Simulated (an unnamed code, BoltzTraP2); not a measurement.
# Band extrema and thermoelectric coefficients of BaS

How do electrons and holes move in BaS? Find the band edges, their curvature and the transport coefficients against doping.

Program: the unnamed code. Level of theory: DFT PBE, scalar-relativistic, plane waves, PAW. Results are calculated unless marked as measured.

## 1. Set-up

Symmetry: Fm-3m, No. 225, cubic system. The conventional cell has a = 6.388 Å, b = 6.388 Å, c = 6.388 Å, α = 90.00°, β = 90.00°, γ = 90.00°. Nearest to Ba lie 6 S at 3.19 Å. S has 6 Ba at 3.19 Å nearest. Farther neighbours and most contacts between anions are not listed.

## 2. A first look on a coarse mesh

A coarse mesh with broad smearing shows cheaply whether there is a gap and how far the cell is from rest. The later settings follow from it.

The input, input.yaml:

```yaml
crystal:
  lattice:
    - [0.0, 3.19375, 3.19375]
    - [3.19375, 0.0, 3.19375]
    - [3.19375, 3.19375, 0.0]
  atoms:
    - { symbol: Ba, position: [0.0, 0.0, 0.0] }
    - { symbol: S, position: [0.5, 0.5, 0.5] }
kpoints:
  mp_grid: { grid: [6, 6, 6] }
hamiltonian:
  xc: pbe
scf:
  occupations: { method: gaussian, width: 0.1 }
output:
  forces: true
  stress: true
  eigenvalues: true
```

Launch:

```bash
dft run input.yaml --threads 2 --pin off --max-ram 5120MiB --backend cpu --events-out ev --progress --plain --runs-dir out
```

Numbers of over 12 decimals in the logs are rounded to 6 here.

Output:

```text
Engine: dft, x86_64-unknown-linux-gnu
Pseudopotentials: kind: paw
Pseudopotential: Ba, paw, valence charge 10, recommended cutoff 420 eV (normal), Ba.paw
Pseudopotential: S, paw, valence charge 6, recommended cutoff 420 eV (normal), S.paw
Functional definition: PBE
  parameter kappa = 0.804
  parameter beta = 0.066725
  exchange = pbe_x(kappa = kappa, mu = beta*pi^2/3)
  correlation = pbe_c(beta = beta)
Crystal: 2 atoms, lattice volume = 65.153 Å³
Basis set: ecut = 420 eV, 1243 PW (Γ), exchange–correlation on 64×64×64 points (8 copies of the dense FFT grid, shifted against one another)
Bands: 12, of which v1, the nominal top of the filled ones, is band 8 counted from 1 (7 counted from 0)
Symmetry: 48 space group operations
Space group: Fm-3m (ITA 225), of the structure as read, at distance tolerance 4.0e-5 Å
k-points: 16 of 216
Non-local potential: Ba, projectors of the file, l = 0: 3, l = 1: 2, l = 2: 2, l = 3: 2
Non-local potential: S, projectors of the file, l = 0: 2, l = 1: 2, l = 2: 2
PAW form: soft (Blöchl's): semilocal exchange-correlation on the pseudo side does not see the compensation charge
PAW one-centre angular grid: Ba, 194 points (default); XC on 64 Gauss nodes
PAW one-centre angular grid: S, 110 points (default); XC on 64 Gauss nodes
Initial density: superposition of atomic densities (neutral atoms: chi_scale 0, normalization atom), corrected by the library's trained network
Initial wavefunctions: pseudopotential atomic-orbital guess
Functional: x = pbe(κ = 0.804, μ = 0.219515), c = pbe(β = 0.066725)
SCF iter   1: F=—  HF=-6855.861125 eV  |F-HF|=—  |Δ(HF+E_count)|=         —  Δρ=6.73e-4  dr2=7.03e-4  ethr=1.77e-3  ⟨swp⟩=8.4  Hψ=1487  notcnv=0
preconditioner: auto → none  [insulator: Δε(μ)=2.178 eV  Ē_g=11.940 eV  σ=0.100 eV  W_gap=1.00  n_scr=14 (ndim 8)  ℏωp=17.2 eV  f_vac=0.000  D(μ)=0.00/eV (n_scr^D=0)  ε∞_Penn≈3.1]
SCF iter   2: F=—  HF=-6855.860773 eV  |F-HF|=—  |Δ(HF+E_count)|=   3.51e-4  Δρ=2.07e-4  dr2=2.10e-5  ethr=4.39e-6  ⟨swp⟩=2.3  Hψ=433  notcnv=0
SCF iter   3: F=—  HF=-6855.860783 eV  |F-HF|=—  |Δ(HF+E_count)|=   9.80e-6  Δρ=9.26e-5  dr2=3.74e-6  ethr=1.31e-7  ⟨swp⟩=2.3  Hψ=294  notcnv=0
iter 4 did not close the SCF: its close was put off for the readings that it lacked (scf_convergence_deferred on its scf_iter line)
SCF iter   4: F=-6855.860788 eV  HF=-6855.860788 eV  |F-HF|=3.01e-8  |Δ(HF+E_count)|=   4.93e-6  Δρ=7.97e-6  dr2=4.89e-8  ethr=2.33e-8  ⟨swp⟩=2.9  Hψ=326  notcnv=0
iter 5 did not close the SCF: its close was put off for the readings that it lacked (scf_convergence_deferred on its scf_iter line)
SCF iter   5: F=-6855.860788 eV  HF=-6855.860788 eV  |F-HF|=2.66e-10  |Δ(HF+E_count)|=   4.69e-8  Δρ=2.32e-6  dr2=3.58e-9  ethr=3.06e-10  ⟨swp⟩=2.8  Hψ=313  notcnv=0
SCF iter   6: F=-6855.860788 eV  HF=-6855.860788 eV  |F-HF|=5.00e-10  |Δ(HF+E_count)|=   1.52e-9  Δρ=6.85e-7  dr2=6.70e-10  ethr=2.24e-11  ⟨swp⟩=2.4  Hψ=723  notcnv=0
SCF 1 converged in 6 iterations: F = -6855.860788 eV  dr2 = 6.70e-10
  greatest PAW one-centre occupation: 0.955 electrons in one spin orbital (limit 2), on the Ba atom at site 0 (counted from 0), in its partial waves of l = 0
SCF converged after 6 iterations
Free energy (F): -6855.860788 eV
Harris-Foulkes:  -6855.860788 eV  (|F-HF|=5.00e-10)
Internal energy: -6855.860788 eV  (E = F + TS)
E sigma→0 (E₀):  -6855.860788 eV
Fermi energy:    6.893504 eV
--- Per-component energies (eV) ---
  E_band       = -50.914120
  E_kinetic    = 276.533558
  E_local      = -402.117371  (includes V_loc(G=0)·N_el)
  E_nonlocal   = 85.192232
  E_hartree    = 127.587251
  E_xc         = -266.704211
  E_vxc        = -224.986652  (∫ρ·V_xc dr)
  E_paw        = -5826.114683  (= ΣΔE_a)
  E_vpaw       = -40.710566  (= ΣTr[D̂ρ^β])
  E_aug_tail   = -0.000000  (compensation charges beyond the density's cutoff)
  E_ewald      = -850.237565
  E_smearing   = -0.000000  (= −TS)
  E_closure    = -0.000000  (closes the sum)
  Σ components = -6855.860788   (vs F -6855.860788, Δ=0.00e0)
--- Forces (eV/Å), atoms counted from 1 ---
  atom   1  Ba    -0.00000000     0.00000000    -0.00000000
  atom   2  S      0.00000000    -0.00000000    -0.00000000
  max |Σ_I F_I| component: 5.42e-30 eV/Å
--- Stress (GPa, compression-positive) ---
        0.835946       0.000000      -0.000000
       -0.000000       0.835946       0.000000
        0.000000      -0.000000       0.835946
  P = ⅓ Tr σ = 0.8359 GPa (8.359 kbar)
--- Band table (eV; the first three rows and the last of 16) ---
  k-point 0: bands = [... 4 lower, -4.4987, 5.7906, 5.7906, 5.7906, 9.4800, 9.7567, 9.7567, 9.7567]
  k-point 1: bands = [... 4 lower, -4.0097, 5.1718, 5.4757, 5.4757, 9.7561, 10.1428, 10.1428, 10.4390]
  k-point 2: bands = [... 4 lower, -3.4600, 4.2930, 4.9827, 4.9827, 10.2545, 11.1866, 11.1866, 11.8978]
  k-point 15: bands = [... 4 lower, -3.9748, 4.9472, 5.3350, 5.4636, 9.0414, 11.2951, 12.0527, 12.8147]
```

It took 4.6 s on 2 threads of Intel Xeon Platinum 8259CL at 2.50GHz (Skylake/Cascade Lake), shared host; peak memory 0.36 GiB; 5.1 s of CPU time.

Numbers from this step:

| Property | Result |
| --- | --- |
| free energy | -6855.8608 eV |
| pressure | 0.8359 GPa |
| energy per atom | -3427.9304 eV |
| volume per atom | 32.58 Å³ |
| VBM k | 0, 0, 0 |
| CBM k | 0, -0.5, -0.5 |
| gap on the ground-state mesh | 2.206 eV |
| direct gap on the ground-state mesh | 2.311 eV |

The cell starts near rest (0.8 GPa), and the mesh shows a gap of 2.21 eV.

## 3. Relaxation

Gaps and masses hang on the geometry, which is therefore relaxed at this level first.

input.yaml, the sections that differ from step 2:

```yaml
kpoints:
  mp_grid: { grid: [8, 8, 8] }
scf:
  occupations: { method: gaussian, width: 0.02 }
relax:
  adjacent_minimum: "off"
  f_tol: 0.005
  max_steps: 80
  cell: { stress_tol: 0.05 }
# crystal, hamiltonian, output: as in step 2
```

Output:

```text
[...]
Crystal: 2 atoms, lattice volume = 65.153 Å³
Basis set: ecut = 420 eV, 1243 PW (Γ), exchange–correlation on 64×64×64 points (8 copies of the dense FFT grid, shifted against one another)
Bands: 12, of which v1, the nominal top of the filled ones, is band 8 counted from 1 (7 counted from 0)
Symmetry: 48 space group operations
[...]
k-points: 29 of 512
[...]
SCF iter   1: F=—  HF=-6855.861273 eV  |F-HF|=—  |Δ(HF+E_count)|=         —  Δρ=6.22e-4  dr2=5.97e-4  ethr=1.77e-3  ⟨swp⟩=10.0  Hψ=3009  notcnv=0
[...]
SCF iter   7: F=-6855.860928 eV  HF=-6855.860928 eV  |F-HF|=1.13e-8  |Δ(HF+E_count)|=   7.64e-8  Δρ=3.23e-6  dr2=1.42e-8  ethr=6.25e-10  ⟨swp⟩=4.6  Hψ=1170  notcnv=0
SCF 1 converged in 7 iterations: F = -6855.860928 eV  dr2 = 1.42e-8
[...]
relax step   1: F+E_penalty+E_count = -6855.86092832 eV  Δ(F+E_penalty+E_count) = +0.000e0 eV  max|allowed force component| = 4.552e-30 eV/Å  Δτ_max = 0.0000 Å  P = +0.834 GPa  Ω = 65.153 Å³  (7 SCF iters, dr2 threshold 1.00e-7 eV, accepted)
Crystal: 2 atoms, lattice volume = 66.772 Å³
Basis set: ecut = 420 eV, 1291 PW (Γ), exchange–correlation on 64×64×64 points (8 copies of the dense FFT grid, shifted against one another)
[...]
iter 1 solved again at ethr=1.64e-6 eV; its pass at ethr=3.10e-3 eV (dr2=2.62e-4 eV) is discarded
[...]
SCF iter   5: F=-6855.863885 eV  HF=-6855.863885 eV  |F-HF|=1.16e-8  |Δ(HF+E_count)|=   4.84e-7  Δρ=3.49e-6  dr2=7.77e-9  ethr=1.25e-9  ⟨swp⟩=6.9  Hψ=2069  notcnv=0
SCF 2 converged in 5 iterations: F = -6855.863885 eV  dr2 = 7.77e-9
relax step   2: F+E_penalty+E_count = -6855.86388541 eV  Δ(F+E_penalty+E_count) = -2.957e-3 eV  max|allowed force component| = 1.643e-30 eV/Å  Δτ_max = 0.0000 Å  P = -0.223 GPa  Ω = 66.772 Å³  energy of the carried Pulay correction = -1.586e-5 eV  (5 SCF iters, dr2 threshold 2.00e-7 eV, accepted)
Crystal: 2 atoms, lattice volume = 66.424 Å³
[...]
SCF iter   4: F=-6855.864140 eV  HF=-6855.864140 eV  |F-HF|=1.87e-8  |Δ(HF+E_count)|=   5.97e-7  Δρ=4.10e-6  dr2=1.41e-8  ethr=7.77e-10  ⟨swp⟩=4.2  Hψ=1662  notcnv=0
SCF 3 converged in 4 iterations: F = -6855.864140 eV  dr2 = 1.41e-8
relax step   3: F+E_penalty+E_count = -6855.86414000 eV  Δ(F+E_penalty+E_count) = -2.546e-4 eV  max|allowed force component| = 2.656e-29 eV/Å  Δτ_max = 0.0000 Å  P = -0.007 GPa  Ω = 66.424 Å³  energy of the carried Pulay correction = -1.248e-5 eV  (4 SCF iters, dr2 threshold 1.24e-7 eV, accepted)
[...]
SCF iter   1: F=—  HF=-6855.864160 eV  |F-HF|=—  |Δ(HF+E_count)|=         —  Δρ=6.72e-6  dr2=2.46e-8  ethr=1.81e-6  ⟨swp⟩=2.1  Hψ=3772  notcnv=0
eigensolver tolerance schedule: the retry pair's looser diagonalisation over-reported the residual by 11744.47 of it (diagonalisation noise at an unbounded share of the residual, at the tolerance the schedule requests for it); recorded, not acted on — ethr = c·dr2/N_el stays at c = 1.0e-1
[...]
SCF iter   2: F=—  HF=-6855.864152 eV  |F-HF|=—  |Δ(HF+E_count)|=   8.07e-6  Δρ=3.79e-6  dr2=8.43e-9  ethr=1.54e-10  ⟨swp⟩=3.1  Hψ=779  notcnv=0
[...]
SCF iter   6: F=-6855.864152 eV  HF=-6855.864152 eV  |F-HF|=5.46e-12  |Δ(HF+E_count)|=  2.27e-11  Δρ=6.96e-8  dr2=5.63e-12  ethr=1.00e-12  ⟨swp⟩=4.0  Hψ=1719  notcnv=0
SCF 4 converged in 6 iterations: F = -6855.864152 eV  dr2 = 5.63e-12
relax step   4: F+E_penalty+E_count = -6855.86415217 eV  Δ(F+E_penalty+E_count) = -1.217e-5 eV  max|allowed force component| = 3.629e-29 eV/Å  Δτ_max = 0.0000 Å  P = -0.007 GPa  Ω = 66.424 Å³  stress off target by 7.30e-3 GPa  SCF on the basis re-selected at this cell (its energy is not comparable with the rows above)  (6 SCF iters)
basis re-selected at this cell: Δ(F+E_penalty+E_count) = -1.217e-5 eV, ΔP = -0.000 GPa vs the last step (what re-selecting the basis moved, of the pressure what is left beyond the Pulay correction that the steps carried, after the strain that the cell walked since its last selection, with what the two solves' SCF thresholds leave and, on support functions, any second-order correction that the steps lacked; it is no m [...]
SCF converged after 6 iterations
Free energy (F): -6855.864152 eV
[...]
Internal energy: -6855.864152 eV  (E = F + TS)
E sigma→0 (E₀):  -6855.864152 eV
Fermi energy:    6.727214 eV
[...]
--- Stress (GPa, compression-positive) ---
       -0.007299       0.000000      -0.000000
       -0.000000      -0.007299      -0.000000
       -0.000000      -0.000000      -0.007299
  P = ⅓ Tr σ = -0.0073 GPa (-0.073 kbar)
--- Band table (eV; the first three rows and the last of 29) ---
  k-point 0: bands = [... 4 lower, -4.6532, 5.6104, 5.6104, 5.6104, 9.2022, 9.5695, 9.5695, 9.5695]
  k-point 1: bands = [... 4 lower, -4.3623, 5.2299, 5.4255, 5.4255, 9.5267, 9.7851, 9.7851, 9.8008]
  k-point 2: bands = [... 4 lower, -3.9257, 4.5360, 5.0520, 5.0520, 9.7183, 10.3920, 10.3920, 10.9620]
  k-point 28: bands = [... 4 lower, -4.0603, 4.5801, 5.1745, 5.1745, 9.8892, 9.8892, 11.8777, 12.4448]
--- Relaxed structure (3 steps of the walk, 3 accepted, 1 SCFs on fresh bases) ---
  F+E_penalty+E_count = -6855.86415217 eV   max|allowed force component| = 3.629e-29 eV/Å   (the final SCF, on the basis selected at the relaxed cell)
  cell:  # Å, volume = 66.4243 Å³
    - [0, 3.214393, 3.214393]
    - [3.214393, 0, 3.214393]
    - [3.214393, 3.214393, 0]
  atoms:
    - { symbol: Ba, position: [0, 0, 0] }
    - { symbol: S, position: [0.500000, 0.500000, 0.500000] }
```

Wall time 7.7 s (2 threads); peak memory 0.42 GiB; 11 s of CPU time.

Relaxation path:

| step | energy less that of the first step (eV) | largest force component (eV/Å) | pressure (GPa) | volume (Å³) |
| --- | --- | --- | --- | --- |
| 1 | 0.0000 | 0.0000 | 0.83 | 65.15 |
| 2 | -0.0030 | 0.0000 | -0.22 | 66.77 |
| 3 | -0.0032 | 0.0000 | -0.01 | 66.42 |
| 4* | -0.0032 | 0.0000 | -0.01 | 66.42 |

Relaxation steps marked * repeat the geometry before them on a plane-wave basis chosen anew for their cell, so energy and pressure can jump there.

The run keeps the 48 symmetry operations that it works with, so distortions that break them were not tested.

| conventional cell, symmetrised | before | after | change |
| --- | --- | --- | --- |
| a (Å) | 6.388 | 6.429 | +0.6 % |
| b (Å) | 6.388 | 6.429 | +0.6 % |
| c (Å) | 6.388 | 6.429 | +0.6 % |
| volume (Å³/atom) | 32.58 | 33.21 | +2.0 % |

Final coordinates:

```xyz
2
Lattice="0.0000 3.2144 3.2144 3.2144 0.0000 3.2144 3.2144 3.2144 0.0000" Properties=species:S:1:pos:R:3 pbc="T T T"
Ba    0.0000    0.0000    0.0000
S     3.2144    3.2144    3.2144
```

This step gave:

```
free energy                         : -6855.8642 eV
pressure                            : -0.007299 GPa
energy per atom                     : -3427.9321 eV
volume per atom                     : 33.21 Å³
gap on the ground-state mesh        : 2.234 eV
direct gap on the ground-state mesh : 2.350 eV
```

The relaxation ends with a pressure of -0.01 GPa.

## 4. Tighter thresholds

The runs that follow take small differences, which need a base closer to rest than an ordinary relaxation gives.

input.yaml, the sections that differ from step 3:

```yaml
crystal:
  lattice:
    - [0.0, 3.2143927454, 3.2143927454]
    - [3.2143927454, 0.0, 3.2143927454]
    - [3.2143927454, 3.2143927454, 0.0]
  atoms:
    - { symbol: Ba, position: [0.0, 0.0, 0.0] }
    - { symbol: S, position: [0.5, 0.5, 0.5] }
scf:
  occupations: { method: fixed }
relax:
  adjacent_minimum: "off"
  f_tol: 0.001
  max_steps: 60
  cell: { stress_tol: 0.01 }
# kpoints, hamiltonian, output: as in step 3
```

Output:

```text
[...]
Crystal: 2 atoms, lattice volume = 66.424 Å³
Basis set: ecut = 420 eV, 1291 PW (Γ), exchange–correlation on 64×64×64 points (8 copies of the dense FFT grid, shifted against one another)
Bands: 12, of which v1, the nominal top of the filled ones, is band 8 counted from 1 (7 counted from 0)
Symmetry: 48 space group operations
[...]
k-points: 29 of 512
[...]
k-point 28: bands = [... 4 lower, -4.0603, 4.5801, 5.1745, 5.1745, 9.8892, 9.8892, 11.8777, 12.4448]
--- Relaxed structure (1 steps of the walk, 1 accepted, 1 SCFs on fresh bases) ---
[...]
cell:  # Å, volume = 66.4243 Å³
    - [0.0, 3.2143927454, 3.2143927454]
    - [3.2143927454, 0.0, 3.2143927454]
    - [3.2143927454, 3.2143927454, 0.0]
  atoms:
    - { symbol: Ba, position: [0.0, 0.0, 0.0] }
    - { symbol: S, position: [0.500000, 0.500000, 0.500000] }
[key lines of the parts left out:]
SCF converged after 5 iterations
Free energy (F): -6855.864152 eV
Fermi energy:    5.610413 eV
P = ⅓ Tr σ = -0.0073 GPa (-0.073 kbar)
```

Run time: 2.2 s. Hardware: 2 threads; peak memory 0.4 GiB; 4 s of CPU time.

Little changed from the start: no atom moved by 0.005 Å and no cell edge by 0.1 %.

## 5. Band mesh and path

Transport needs the bands over the whole zone. They are solved at fixed density on 18×18×18 points, with empty bands.

input.yaml, the sections that differ from step 4:

```yaml
kpoints:
  mp_grid: { grid: [8, 8, 8] }
  band_path:
    path:
      - [[0.0, 0.0, 0.0], [0.5, 0.0, 0.5], [0.625, 0.25, 0.625]]
      - [[0.375, 0.375, 0.75], [0.0, 0.0, 0.0], [0.5, 0.5, 0.5], [0.5, 0.25, 0.75], [0.5, 0.0, 0.5]]
    npoints: 8
scf:
  occupations: { method: gaussian, width: 0.01 }
  n_extra_bands: 8
output:
  eigenvalues: true
  boltztrap: { nscf_kmesh: [18, 18, 18] }
checkpoint:
  read: start.run
  write: ck
  compress: false
  write_wavefunctions: false
  write_every: 100000
# crystal, hamiltonian: as in step 4
# relax: removed
```

Output:

```text
Warning: checkpoint.read: basis.xc_grid differs: saved 2, current 1 (points along each axis for each point of the dense box; where the key is left out runs that use forces, runs that use the stress, dielectric runs by a finite field, finite-displacement phonons, runs of phonons.displacement_patterns under a GGA or a meta-GGA, phonons by method: dfpt, dielectric runs by the response, runs on support functions, runs on [...]
[...]
Crystal: 2 atoms, lattice volume = 66.424 Å³
Basis set: ecut = 420 eV, 1291 PW (Γ)
Bands: 16, of which v1, the nominal top of the filled ones, is band 8 counted from 1 (7 counted from 0)
Symmetry: 48 space group operations
[...]
k-points: 29 of 512
[...]
SCF iter   3: F=-6855.864176 eV  HF=-6855.864176 eV  |F-HF|=5.03e-10  |Δ(HF+E_count)|=   1.23e-9  Δρ=6.85e-7  dr2=5.84e-10  ethr=2.35e-11  ⟨swp⟩=1.0  Hψ=1140  notcnv=0
SCF 1 converged in 3 iterations: F = -6855.864176 eV  dr2 = 5.84e-10
[...]
NSCF: frozen V_eff on 50 k-points
[...]
SCF converged after 3 iterations
Free energy (F): -6855.864176 eV
[...]
Internal energy: -6855.864176 eV  (E = F + TS)
E sigma→0 (E₀):  -6855.864176 eV
Fermi energy:    6.727230 eV
[...]
--- Band table (eV; the first three rows and the last of 29) ---
  k-point 0: bands = [... 4 lower, -4.6532, 5.6104, 5.6104, 5.6104, 9.2022, 9.5695, 9.5695, 9.5695, ... 4 higher]
  k-point 1: bands = [... 4 lower, -4.3623, 5.2299, 5.4255, 5.4255, 9.5268, 9.7851, 9.7851, 9.8009, ... 4 higher]
  k-point 2: bands = [... 4 lower, -3.9257, 4.5360, 5.0520, 5.0520, 9.7183, 10.3920, 10.3920, 10.9621, ... 4 higher]
  k-point 28: bands = [... 4 lower, -4.0603, 4.5801, 5.1745, 5.1745, 9.8892, 9.8892, 11.8777, 12.4448, ... 4 higher]
```

Run time: 4.4 s. Hardware: 2 threads; peak memory 0.43 GiB.

The electronic bands at the labelled points (eV, zero at the Fermi level of the run; v1 is the highest filled band, c1 the lowest empty one):

| point | v3 | v2 | v1 | c1 | c2 | c3 | c4 |
| --- | --- | --- | --- | --- | --- | --- | --- |
| Γ | -1.12 | -1.12 | -1.12 | 2.48 | 2.84 | 2.84 | 2.84 |
| halfway | -2.31 | -1.26 | -1.26 | 1.78 | 3.57 | 4.21 | 4.59 |
| X | -1.59 | -1.23 | -1.23 | 1.12 | 4.86 | 4.88 | 6.38 |
| halfway | -1.59 | -1.49 | -1.37 | 1.43 | 5.18 | 5.19 | 5.63 |
| U | -1.99 | -1.66 | -1.60 | 2.23 | 4.75 | 5.44 | 5.56 |
| jump to K | -1.99 | -1.66 | -1.60 | 2.23 | 4.75 | 5.44 | 5.56 |
| halfway | -2.43 | -1.92 | -1.40 | 2.95 | 3.62 | 3.88 | 4.75 |
| Γ | -1.12 | -1.12 | -1.12 | 2.48 | 2.84 | 2.84 | 2.84 |
| halfway | -2.19 | -1.68 | -1.68 | 2.99 | 3.67 | 3.67 | 4.24 |
| L | -2.93 | -2.10 | -2.10 | 4.38 | 4.45 | 5.22 | 5.22 |
| halfway | -2.50 | -1.89 | -1.82 | 3.54 | 3.73 | 5.50 | 5.69 |
| W | -2.15 | -1.55 | -1.55 | 3.16 | 3.16 | 5.15 | 5.72 |
| halfway | -1.72 | -1.59 | -1.38 | 1.72 | 4.95 | 4.98 | 5.73 |
| X | -1.59 | -1.23 | -1.23 | 1.12 | 4.86 | 4.88 | 6.38 |

The electronic bands as a text plot (rows in eV, shown from -2.9 to 3.7 only):

```
    3.6 |+    ++            ++  +++   ++   ++  +      ++   +
    3.3 |  +++                ++ ++++      + ++        +++
    3.0 | +++              +    +  +++   ++ +            ++
    2.8 |++                      +++++++++++               +
    2.5 |+ ++                         +++                   +
    2.2 |    +            +
    1.9 |                +
    1.7 |     ++        +                                    +
    1.4 |       +++    +                                      ++
    1.1 |          ++++                                         +
    0.8 |
    0.5 |
    0.3 |
    0.0 |
   -0.3 |
   -0.6 |
   -0.8 |
   -1.1 |*******  ****             ******                       *
   -1.4 | *     **    ***     ********   ***               ******
   -1.7 |  **      ***********   ****       *          **********
   -2.0 |         *      ********          * **********     *
   -2.2 |    *****         *     **         *          *****
   -2.5 |                   *****            **       *
   -2.8 |                                      *******
         Γ           X  U|K            Γ         L        W     X
```

On this path the gap is indirect, 2.23 eV, with the valence top at Γ and the conduction bottom at X. The least direct gap is 2.35 eV.

(Part 1 of 2 ends here.)

[Launcher and loader lines and one remark on files are left out of these logs.]

[Logs are printed without paths, hosts, clocks, repeated set-up lines and the standing remarks that a program may print on its own settings, such as how far it seeks lower states.]

[Hosts, paths, dates, database ids (printed as entryN), source tags and the programs' standing remarks are cut or masked in the printed files.]
